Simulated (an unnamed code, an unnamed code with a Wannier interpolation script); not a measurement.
# Ge3N4 (Fd-3m): what limits a Wannier interpolation of GW

Aim: vary the Wannier model and the GW settings for Ge3N4 (Fd-3m) and see what the interpolated bands lose.

Calculated with the unnamed code; maximally localised Wannier functions, LDA, plane waves, PAW.

### Step 1. The starting structure

The structure is cubic, space group Fd-3m (No. 227). Conventional cell: a = 8.309 Å, b = 8.309 Å, c = 8.309 Å, α = 90.00°, β = 90.00°, γ = 90.00°. Nearest to Ge lie 6 N at 2.01 Å. Ge has 4 N at 1.92 Å nearest. N has 4 Ge at 1.92 to 2.01 Å nearest. Farther neighbours and most contacts between anions are not listed.

Coordinates:

```xyz
14
Lattice="0.0000 4.1546 4.1546 4.1546 0.0000 4.1546 4.1546 4.1546 0.0000" Properties=species:S:1:pos:R:3 pbc="T T T"
Ge    5.1932    5.1932    5.1932
Ge    5.1932    3.1159    3.1159
Ge    3.1159    3.1159    5.1932
Ge    3.1159    5.1932    3.1159
Ge    0.0000    0.0000    0.0000
Ge    2.0773    2.0773    2.0773
N     3.1840    3.1840    3.1840
N     7.2023    5.2613    5.2613
N     5.1251    5.1251    3.1840
N     5.2613    7.2023    5.2613
N     3.1840    5.1251    5.1251
N     7.2023    7.2023    7.2023
N     5.1251    3.1840    5.1251
N     5.2613    5.2613    7.2023
```

The cell and positions come from the Crystallography Open Database and are kept as given unless a step says otherwise. This is not the form that Ge3N4 usually takes at ambient conditions. The default PAW set here is soft_2. Its files were made with PBE.

### Step 2. Wannier model on 8×8×8

Localised functions give a small Hamiltonian that interpolates between mesh points at no cost.

input.yaml

```yaml
crystal:
  lattice:
    - [0.0, 4.15455, 4.15455]
    - [4.15455, 0.0, 4.15455]
    - [4.15455, 4.15455, 0.0]
  atoms:
    - { symbol: Ge, position: [0.625, 0.625, 0.625] }
    - { symbol: Ge, position: [0.125, 0.625, 0.625] }
    - { symbol: Ge, position: [0.625, 0.625, 0.125] }
    - { symbol: Ge, position: [0.625, 0.125, 0.625] }
    - { symbol: Ge, position: [0.0, 0.0, 0.0] }
    - { symbol: Ge, position: [0.25, 0.25, 0.25] }
    - { symbol: "N", position: [0.3832, 0.3832, 0.3832] }
    - { symbol: "N", position: [0.3996, 0.8668, 0.8668] }
    - { symbol: "N", position: [0.3832, 0.3832, 0.8504] }
    - { symbol: "N", position: [0.8668, 0.3996, 0.8668] }
    - { symbol: "N", position: [0.8504, 0.3832, 0.3832] }
    - { symbol: "N", position: [0.8668, 0.8668, 0.8668] }
    - { symbol: "N", position: [0.3832, 0.8504, 0.3832] }
    - { symbol: "N", position: [0.8668, 0.8668, 0.3996] }
kpoints:
  mp_grid: { grid: [4, 4, 4] }
hamiltonian:
  xc: lda
scf:
  occupations: { method: fixed }
  n_extra_bands: 76
output:
  wannier:
    kmesh: [8, 8, 8]
    projections:
      - { species: Ge, l: s, shell: 4 }
      - { species: Ge, l: p, shell: 4 }
      - { species: "N", l: p, shell: 2 }
    minimise: true
    write_hr: true
    seedname: w
    conv_tol: 1.0e-07
    max_iter: 4000
    disentanglement:
      window: [0.53, 25.35]
      frozen_window: [0.53, 16.13]
      conv_tol: 1.0e-08
```

The run is started by

```bash
> dft run input.yaml --threads 3 --pin off --max-ram 92160MiB --backend cuda --events-out ev --progress --plain --runs-dir out --devices 1 --max-vram 13GiB  # rebuilt from the run's record
```

Numbers of over 12 decimals in the logs are rounded to 6 here.

The log of the run:

```text
scf.n_extra_bands = 76 over 62 filled bands (N_el = 124.0): the run solves 138 bands
GPUs: using 1 of 1 available (devices: 1).
Engine: dft, x86_64-unknown-linux-gnu
Pseudopotentials: kind: paw
Pseudopotential: Ge, paw, valence charge 14, recommended cutoff 420 eV (normal), Ge.paw
Pseudopotential: N, paw, valence charge 5, recommended cutoff 420 eV (normal), N.paw
Functional definition: SPW92
  exchange = slater_x
  correlation = pw_c
device memory: the entry about to start is reckoned to put 4.6 GiB on a device that reports 50.3 GiB free (of which the cap on the GPU budget leaves the run 13.0 GiB)
GPU FFT provider: cuFFT
GPU libraries: cuBLAS 13.8.2, cuFFT 12.4.0, cuSOLVER 12.3.4
Crystal: 14 atoms, lattice volume = 143.417 Å³
Basis set: ecut = 420 eV, 2741 PW (Γ)
Bands: 138, of which v1, the nominal top of the filled ones, is band 62 counted from 1 (61 counted from 0)
Symmetry: 48 space group operations
Space group: Fd-3m (ITA 227), of the structure as read, at distance tolerance 5.2e-5 Å
k-points: 8 of 64
Non-local potential: Ge, projectors of the file, l = 0: 2, l = 1: 2, l = 2: 3, l = 3: 1
Non-local potential: N, projectors of the file, l = 0: 2, l = 1: 2, l = 2: 1
PAW form: soft (Blöchl's): semilocal exchange-correlation on the pseudo side does not see the compensation charge
PAW frozen core: Ge, regenerated for the run's functional, and the local potential with it (the file was generated under x = pbe(κ = 0.804, μ = 0.219515), c = pbe(β = 0.066725))
PAW frozen core: N, regenerated for the run's functional, and the local potential with it (the file was generated under x = pbe(κ = 0.804, μ = 0.219515), c = pbe(β = 0.066725))
PAW one-centre angular grid: Ge, 590 points (default); XC on 64 Gauss nodes
PAW one-centre angular grid: N, 110 points (default); XC on 64 Gauss nodes
Initial density: superposition of atomic densities (neutral atoms: chi_scale 0, normalization atom), corrected by the library's trained network
Initial wavefunctions: pseudopotential atomic-orbital guess
GPU buffer pool allocated for 64000 grid points (all kernels)
GPU transforms: local potential and band sums: pruned to the plane-wave sphere, on 40×40×40
Functional: x = slater, c = lda
SCF iter   1: F=—  HF=-28286.816376 eV  |F-HF|=—  |Δ(HF+E_count)|=         —  Δρ=1.25e-2  dr2=2.22e-1  ethr=1.77e-3  ⟨swp⟩=4.6  Hψ=3745  notcnv=0  defer=576
preconditioner: auto → Resta (q_TF=auto, 2.663 Å⁻¹)  ε∞=2.1  [insulator: Δε(μ)=1.822 eV  Ē_g=33.099 eV  n_scr=58 (ndim 8)  ℏωp=34.5 eV  f_vac=0.000  ε∞_Penn≈2.1]
SCF iter   2: F=—  HF=-28286.747832 eV  |F-HF|=—  |Δ(HF+E_count)|=   6.85e-2  Δρ=3.66e-3  dr2=5.67e-3  ethr=1.79e-4  ⟨swp⟩=2.0  Hψ=1310  notcnv=0  defer=588
SCF iter   3: F=—  HF=-28286.745521 eV  |F-HF|=—  |Δ(HF+E_count)|=   2.31e-3  Δρ=1.61e-3  dr2=1.61e-3  ethr=4.57e-6  ⟨swp⟩=2.0  Hψ=1065  notcnv=0  defer=588
SCF iter   4: F=—  HF=-28286.745050 eV  |F-HF|=—  |Δ(HF+E_count)|=   4.71e-4  Δρ=3.86e-4  dr2=7.02e-5  ethr=1.30e-6  ⟨swp⟩=2.1  Hψ=787  notcnv=0  defer=588
SCF iter   5: F=—  HF=-28286.744913 eV  |F-HF|=—  |Δ(HF+E_count)|=   1.37e-4  Δρ=4.36e-5  dr2=1.50e-6  ethr=5.66e-8  ⟨swp⟩=2.1  Hψ=926  notcnv=0  defer=555
SCF iter   6: F=—  HF=-28286.744913 eV  |F-HF|=—  |Δ(HF+E_count)|=   1.16e-7  Δρ=1.30e-5  dr2=1.65e-7  ethr=8.06e-11  ⟨swp⟩=11.8  Hψ=7288  notcnv=0
SCF iter   7: F=-28286.744913 eV  HF=-28286.744913 eV  |F-HF|=2.06e-8  |Δ(HF+E_count)|=   3.40e-8  Δρ=2.66e-6  dr2=1.54e-8  ethr=8.06e-11  ⟨swp⟩=2.1  Hψ=1741  notcnv=0
SCF 1 converged in 7 iterations: F = -28286.744913 eV  dr2 = 1.54e-8
[...]
device memory: the entry about to start is reckoned to put 5.7 GiB (of the 5.7 GiB reckoned in all, the device holds 0.1 GiB already) on a device that reports 50.1 GiB free (of which the cap on the GPU budget leaves the run 12.9 GiB)
NSCF: frozen V_eff on 8 k-points
[...]
device memory: the entry about to start is reckoned to put 4.2 GiB on a device that reports 50.2 GiB free (of which the cap on the GPU budget leaves the run 13.0 GiB)
NSCF: frozen V_eff on 32 k-points
the Wannier pass solved 32 of the 512 points of its mesh, and has the states at the others by symmetry: states obtained by the crystal's operations at points that were solved too leave a residual of 3.56e-13 eV (read by the count's bands and the next), within 5.56e-6 eV
SCF converged after 7 iterations
Free energy (F): -28286.744913 eV
Harris-Foulkes:  -28286.744913 eV  (|F-HF|=2.06e-8)
Internal energy: -28286.744913 eV  (E = F + TS)
E sigma→0 (E₀):  -28286.744913 eV
Fermi energy:    11.232043 eV
--- Per-component energies (eV) ---
  E_band       = -465.639446
  E_kinetic    = 1720.426999
  E_local      = -14082.648392  (includes V_loc(G=0)·N_el)
  E_nonlocal   = 2935.199463
  E_hartree    = 6036.067753
  E_xc         = -924.696622
  E_vxc        = -997.628508  (∫ρ·V_xc dr)
  E_paw        = -12622.481197  (= ΣΔE_a)
  E_vpaw       = -2113.135945  (= ΣTr[D̂ρ^β])
  E_aug_tail   = 0.003205  (compensation charges beyond the density's cutoff)
  E_ewald      = -11360.706431
  E_core_change = 12.090310  (= ΣΔE_core)
  E_smearing   = -0.000000  (= −TS)
  E_closure    = -0.000000  (closes the sum)
  Σ components = -28286.744913   (vs F -28286.744913, Δ=0.00e0)
--- Band table (eV; the first three rows and the last of 8) ---
  k-point 0: bands = [... 58 lower, 10.9330, 11.2279, 11.2279, 11.2279, 13.1269, 13.2065, 13.2065, 13.2065, ... 72 higher]
  k-point 1: bands = [... 58 lower, 10.6504, 10.9688, 11.1365, 11.1365, 13.7606, 14.1756, 14.1756, 14.5557, ... 72 higher]
  k-point 2: bands = [... 58 lower, 10.5429, 10.6735, 11.1369, 11.1369, 14.6674, 14.7602, 15.7869, 15.7869, ... 72 higher]
  k-point 7: bands = [... 58 lower, 10.0650, 10.0650, 10.8178, 10.8178, 16.1736, 16.1736, 16.7008, 16.7008, ... 72 higher]
Wannier search: line search 1 of at most 4000: gauge-dependent spread (as the search counts it) 17.1048337 Å², largest recent change 2.5e0 Å² and fall left 5.9e-3 Å² against conv_tol 1.0e-7 Å², 0 stops escaped
```

The job ended after 60 s (1 × NVIDIA H100 80GB HBM3 (shared by 6 runs) with 3 threads of AMD EPYC 7R13 (Zen 3), shared host; peak memory 2.7 GiB; 77 s of CPU time).

This step gave:

```
gauge-invariant spread     : 66.06 Å²
diagonal spread            : 0.01046 Å²
off-diagonal spread        : 8.045 Å²
total spread               : 74.12 Å²
least projectability       : 0.1387
localisation steps         : 80
disentanglement steps      : 249
r.m.s. interpolation error : 2.17e-4 eV
r.m.s. error near the gap  : 2.98e-4 eV
```

Near the gap the model misses directly solved bands by 0.3 meV r.m.s. and by 2 meV at most in the window tested. This tests the starting bands, not the corrections carried with them.

### Step 3. Wannier model on 4×4×4

Changes to input.yaml since step 2:

```diff
@@ -29,3 +29,3 @@
   wannier:
-    kmesh: [8, 8, 8]
+    kmesh: [4, 4, 4]
     projections:
```

The log of the run:

```text
[...]
GPUs: using 1 of 1 available (devices: 1).
[...]
GPU FFT provider: cuFFT
GPU libraries: cuBLAS 13.8.2, cuFFT 12.4.0, cuSOLVER 12.3.4
Crystal: 14 atoms, lattice volume = 143.417 Å³
Basis set: ecut = 420 eV, 2741 PW (Γ)
Bands: 138, of which v1, the nominal top of the filled ones, is band 62 counted from 1 (61 counted from 0)
Symmetry: 48 space group operations
[...]
k-points: 8 of 64
[...]
GPU buffer pool allocated for 64000 grid points (all kernels)
[...]
SCF iter   1: F=—  HF=-28286.816376 eV  |F-HF|=—  |Δ(HF+E_count)|=         —  Δρ=1.25e-2  dr2=2.22e-1  ethr=1.77e-3  ⟨swp⟩=4.6  Hψ=3745  notcnv=0  defer=576
[...]
SCF iter   7: F=-28286.744913 eV  HF=-28286.744913 eV  |F-HF|=2.06e-8  |Δ(HF+E_count)|=   3.40e-8  Δρ=2.66e-6  dr2=1.54e-8  ethr=8.06e-11  ⟨swp⟩=2.1  Hψ=1741  notcnv=0
SCF 1 converged in 7 iterations: F = -28286.744913 eV  dr2 = 1.54e-8
[...]
NSCF: frozen V_eff on 8 k-points
[...]
SCF converged after 7 iterations
Free energy (F): -28286.744913 eV
[...]
Internal energy: -28286.744913 eV  (E = F + TS)
E sigma→0 (E₀):  -28286.744913 eV
Fermi energy:    11.232043 eV
[...]
--- Band table (eV; the first three rows and the last of 8) ---
  k-point 0: bands = [... 58 lower, 10.9330, 11.2279, 11.2279, 11.2279, 13.1269, 13.2065, 13.2065, 13.2065, ... 72 higher]
  k-point 1: bands = [... 58 lower, 10.6504, 10.9688, 11.1365, 11.1365, 13.7606, 14.1756, 14.1756, 14.5557, ... 72 higher]
  k-point 2: bands = [... 58 lower, 10.5429, 10.6735, 11.1369, 11.1369, 14.6674, 14.7602, 15.7869, 15.7869, ... 72 higher]
  k-point 7: bands = [... 58 lower, 10.0650, 10.0650, 10.8178, 10.8178, 16.1736, 16.1736, 16.7008, 16.7008, ... 72 higher]
[...]
WARN: <dir> 834 periodic images of 834 elements of H(R) lie 4.88e-4 to 1.95e-3 Å beyond their element's nearest image, near the 9.77e-4 Å window within which an element is shared among its images; whether they share it moves the interpolated H(k) by 1.1e-2 eV (Frobenius norm, root mean square over the Brillouin zone); at the model's own mesh points H(k) does not change
```

It took 21 s on 1 × NVIDIA H100 80GB HBM3 (shared by 6 runs) with 3 threads; peak memory 1.2 GiB; 16 s of CPU time.

This step gave:

- gauge-invariant spread: 61.34 Å²
- diagonal spread: 0.009083 Å²
- off-diagonal spread: 8.382 Å²
- total spread: 69.73 Å²
- least projectability: 0.1391
- localisation steps: 53
- disentanglement steps: 75
- r.m.s. interpolation error: 0.001956 eV
- r.m.s. error near the gap: 0.002036 eV

Near the gap the model misses directly solved bands by 2.0 meV r.m.s. and by 15 meV at most in the window tested. This tests the starting bands, not the corrections carried with them.

Frozen up to 4.89 eV; above it the model need not follow the bands. The electronic bands at the labelled points (eV, zero at the valence-band top; v1 is the highest filled band, c1 the lowest empty one):

```
    point     v4     v3     v2     v1    c1    c2    c3    c4
        Γ  -0.30  -0.01  -0.01  -0.01  1.89  1.97  1.97  1.97
  halfway  -0.73  -0.73  -0.22  -0.07  2.84  3.48  3.48  3.54
        X  -0.97  -0.97  -0.16  -0.16  4.60  4.60  5.32  5.32
  halfway  -1.19  -1.03  -0.30  -0.12  4.64  4.69  5.28  5.35
        U  -1.46  -1.13  -0.59  -0.05  4.61  4.68  5.33  5.41
jump to K  -1.46  -1.13  -0.59  -0.05  4.61  4.68  5.33  5.41
  halfway  -0.64  -0.63  -0.37  -0.03  3.03  3.21  3.42  3.80
        Γ  -0.30  -0.01  -0.01  -0.01  1.89  1.97  1.97  1.97
  halfway  -0.59  -0.27  -0.10  -0.10  2.52  2.94  2.94  3.32
        L  -0.69  -0.56  -0.10  -0.10  3.43  3.52  4.55  4.55
  halfway  -1.16  -0.83  -0.40  -0.14  4.19  4.19  4.85  5.06
        W  -1.17  -1.17  -0.42  -0.42  4.94  4.94  5.47  5.47
  halfway  -1.25  -1.25  -0.26  -0.26  4.75  4.75  5.33  5.33
        X  -0.97  -0.97  -0.16  -0.16  4.60  4.60  5.32  5.32
```

The same for Kohn-Sham, solved directly:

```
point     v4     v3     v2     v1    c1    c2    c3    c4
    Γ  -0.30  -0.01  -0.01  -0.01  1.89  1.97  1.97  1.97
    X  -0.97  -0.97  -0.16  -0.16  4.60  4.60  5.32  5.32
    U  -1.46  -1.14  -0.59  -0.05  4.61  4.69  5.33  5.40
    K  -1.46  -1.14  -0.59  -0.05  4.61  4.69  5.33  5.40
    Γ  -0.30  -0.01  -0.01  -0.01  1.89  1.97  1.97  1.97
    L  -0.69  -0.56  -0.10  -0.10  3.43  3.52  4.55  4.55
    W  -1.17  -1.17  -0.42  -0.42  4.94  4.94  5.46  5.46
    X  -0.97  -0.97  -0.16  -0.16  4.60  4.60  5.32  5.32
```

### Step 4. A faulty Wannier input

Changes to input.yaml since step 3:

```diff
@@ -40,4 +40,4 @@
     disentanglement:
-      window: [0.53, 25.35]
-      frozen_window: [0.53, 16.13]
+      window: [0.53, 13.13]
+      frozen_window: [0.53, 12.93]
       conv_tol: 1.0e-08
```

The log of the run:

```text
scf.n_extra_bands = 76 over 62 filled bands (N_el = 124.0): the run solves 138 bands
GPUs: using 1 of 1 available (devices: 1).
Engine: dft, x86_64-unknown-linux-gnu
Pseudopotentials: kind: paw
Pseudopotential: Ge, paw, valence charge 14, recommended cutoff 420 eV (normal), Ge.paw
Pseudopotential: N, paw, valence charge 5, recommended cutoff 420 eV (normal), N.paw
Functional definition: SPW92
  exchange = slater_x
  correlation = pw_c
device memory: the entry about to start is reckoned to put 4.6 GiB on a device that reports 53.8 GiB free (of which the cap on the GPU budget leaves the run 13.0 GiB)
GPU FFT provider: cuFFT
GPU libraries: cuBLAS 13.8.2, cuFFT 12.4.0, cuSOLVER 12.3.4
Crystal: 14 atoms, lattice volume = 143.417 Å³
Basis set: ecut = 420 eV, 2741 PW (Γ)
Bands: 138, of which v1, the nominal top of the filled ones, is band 62 counted from 1 (61 counted from 0)
Symmetry: 48 space group operations
Space group: Fd-3m (ITA 227), of the structure as read, at distance tolerance 5.2e-5 Å
k-points: 8 of 64
Non-local potential: Ge, projectors of the file, l = 0: 2, l = 1: 2, l = 2: 3, l = 3: 1
Non-local potential: N, projectors of the file, l = 0: 2, l = 1: 2, l = 2: 1
PAW form: soft (Blöchl's): semilocal exchange-correlation on the pseudo side does not see the compensation charge
PAW frozen core: Ge, regenerated for the run's functional, and the local potential with it (the file was generated under x = pbe(κ = 0.804, μ = 0.219515), c = pbe(β = 0.066725))
PAW frozen core: N, regenerated for the run's functional, and the local potential with it (the file was generated under x = pbe(κ = 0.804, μ = 0.219515), c = pbe(β = 0.066725))
[...]
NSCF: frozen V_eff on 8 k-points
[...]
device memory: the entry about to start is reckoned to put 4.0 GiB on a device that reports 57.8 GiB free (of which the cap on the GPU budget leaves the run 13.0 GiB)
NSCF: frozen V_eff on 11 k-points
the Wannier pass solved 11 of the 64 points of its mesh, and has the states at the others by symmetry: states obtained by the crystal's operations at points that were solved too leave a residual of 4.46e-13 eV (read by the count's bands and the next), within 6.67e-6 eV
SCF converged after 7 iterations
Free energy (F): -28286.744913 eV
Harris-Foulkes:  -28286.744913 eV  (|F-HF|=2.06e-8)
Internal energy: -28286.744913 eV  (E = F + TS)
E sigma→0 (E₀):  -28286.744913 eV
Fermi energy:    11.232043 eV
--- Per-component energies (eV) ---
  E_band       = -465.639446
  E_kinetic    = 1720.426999
  E_local      = -14082.648392  (includes V_loc(G=0)·N_el)
  E_nonlocal   = 2935.199463
  E_hartree    = 6036.067753
  E_xc         = -924.696622
  E_vxc        = -997.628508  (∫ρ·V_xc dr)
  E_paw        = -12622.481197  (= ΣΔE_a)
  E_vpaw       = -2113.135945  (= ΣTr[D̂ρ^β])
  E_aug_tail   = 0.003205  (compensation charges beyond the density's cutoff)
  E_ewald      = -11360.706431
  E_core_change = 12.090310  (= ΣΔE_core)
  E_smearing   = -0.000000  (= −TS)
  E_closure    = -0.000000  (closes the sum)
  Σ components = -28286.744913   (vs F -28286.744913, Δ=0.00e0)
--- Band table (eV; the first three rows and the last of 8) ---
  k-point 0: bands = [... 58 lower, 10.9330, 11.2279, 11.2279, 11.2279, 13.1269, 13.2065, 13.2065, 13.2065, ... 72 higher]
  k-point 1: bands = [... 58 lower, 10.6504, 10.9688, 11.1365, 11.1365, 13.7606, 14.1756, 14.1756, 14.5557, ... 72 higher]
  k-point 2: bands = [... 58 lower, 10.5429, 10.6735, 11.1369, 11.1369, 14.6674, 14.7602, 15.7869, 15.7869, ... 72 higher]
  k-point 7: bands = [... 58 lower, 10.0650, 10.0650, 10.8178, 10.8178, 16.1736, 16.1736, 16.7008, 16.7008, ... 72 higher]
```

It took 15 s on 1 × NVIDIA H100 80GB HBM3 (shared by 6 runs) with 3 threads; peak memory 1.1 GiB.

The self-consistent loop converged; the step after it was not made. The program's words: output.wannier: at mesh point 0 (counted from 0) output.wannier.disentanglement.window holds 25 states for 48 functions, beside 0 of inner shells that are left out. Raise the window's top, and output.wannier.disentanglement.top_band where it is typed. No Wannier file is written

The fault put into this input: an outer window with too few states.

[end of part 1 of 2]

[Paths, hosts, dates, memory and timing lines, banners, echoed tables and standing remarks are left out of the program output.]

[Logs are printed without paths, hosts, clocks, repeated set-up lines and the standing remarks that a program may print on its own settings, such as how far it seeks lower states.]

[Runs of the session that timed out or met a known fault of the program may be left out.]

[Hosts, paths, dates, database ids (printed as entryN), source tags and the programs' standing remarks are cut or masked in the printed files.]
